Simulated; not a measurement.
All by the program, LDA, independent particles, without spin-orbit coupling, without spin polarisation; meshes and broadenings differ.

Q: Order these by static polarisability along x, highest first.
A. Y2CBr2 sheet (P-3m1), 2.5 Å² an atom
B. MgHClO sheet (P3m1), 2.5 Å² an atom
C. CdBr2 sheet (P-3m1), 4.8 Å² an atom
D. MgBr2 sheet (P-3m1), 4.4 Å² an atom

A: A (7.54 Å), C (1.96 Å), D (1.50 Å), B (0.95 Å).

For reference: MgBr2 sheet, least direct gap 4.51 eV, static polarisability 1.50 Å, strongest peak along the first axis at 6.99 eV; Y2CBr2 sheet, least direct gap 0.87 eV, static polarisability 7.54 Å, strongest peak along the first axis at 6.34 eV; CdBr2 sheet, least direct gap 3.00 eV, static polarisability 1.96 Å, strongest peak along the first axis at 6.10 eV; MgHClO sheet, least direct gap 2.26 eV, static polarisability 0.95 Å, strongest peak along the first axis at 11.26 eV.

Cells made by substitution are models, which may or may not match a known phase.

Measured cost of this study's runs, whether or not they are used above (cutoff 420 eV), on shared hosts:

| run | level | formula | atoms | k-mesh | dense mesh | hardware | wall time |
| --- | --- | --- | --- | --- | --- | --- | --- |
| cell relaxation | PBE | MgBr2 | 3 | 8×8×1 | – | 4 threads of Intel Xeon Platinum 8259CL at 2.50GHz (Skylake/Cascade Lake) | 5.7 s |
| SCF and bands | PBE | MgBr2 | 3 | 8×8×1 | – | 4 threads of Intel Xeon Platinum 8259CL at 2.50GHz (Skylake/Cascade Lake) | 2.6 s |
| SCF and optical response | LDA | MgBr2 | 3 | 8×8×1 | 15×15×1 | 4 threads of Intel Xeon Platinum 8259CL at 2.50GHz (Skylake/Cascade Lake) | 18 s |
| cell relaxation | PBE | Y2CBr2 | 5 | 8×8×1 | – | 4 threads of AMD EPYC 7R43 (Zen 3) | 18 s |
| SCF and bands | PBE | Y2CBr2 | 5 | 8×8×1 | – | 4 threads of AMD EPYC 7R43 (Zen 3) | 4.6 s |
| SCF and optical response | LDA | Y2CBr2 | 5 | 8×8×1 | 12×12×1 | 4 threads of AMD EPYC 7R43 (Zen 3) | 31 s |
| cell relaxation | PBE | CdBr2 | 3 | 8×8×1 | – | 4 threads of AMD EPYC 7R13 (Zen 3) | 14 s |
| SCF and bands | PBE | CdBr2 | 3 | 8×8×1 | – | 4 threads of AMD EPYC 7R13 (Zen 3) | 2.7 s |
| SCF and optical response | LDA | CdBr2 | 3 | 8×8×1 | 15×15×1 | 4 threads of AMD EPYC 7R13 (Zen 3) | 18 s |
| cell relaxation | PBE | MgHClO | 4 | 8×8×1 | – | 4 threads of Arm Neoverse V2 | 14 s |
| SCF and bands | PBE | MgHClO | 4 | 9×9×1 | – | 4 threads of Arm Neoverse V2 | 7.8 s |
| SCF and optical response | LDA | MgHClO | 4 | 9×9×1 | 18×18×1 | 4 threads of Arm Neoverse V2 | 48 s |
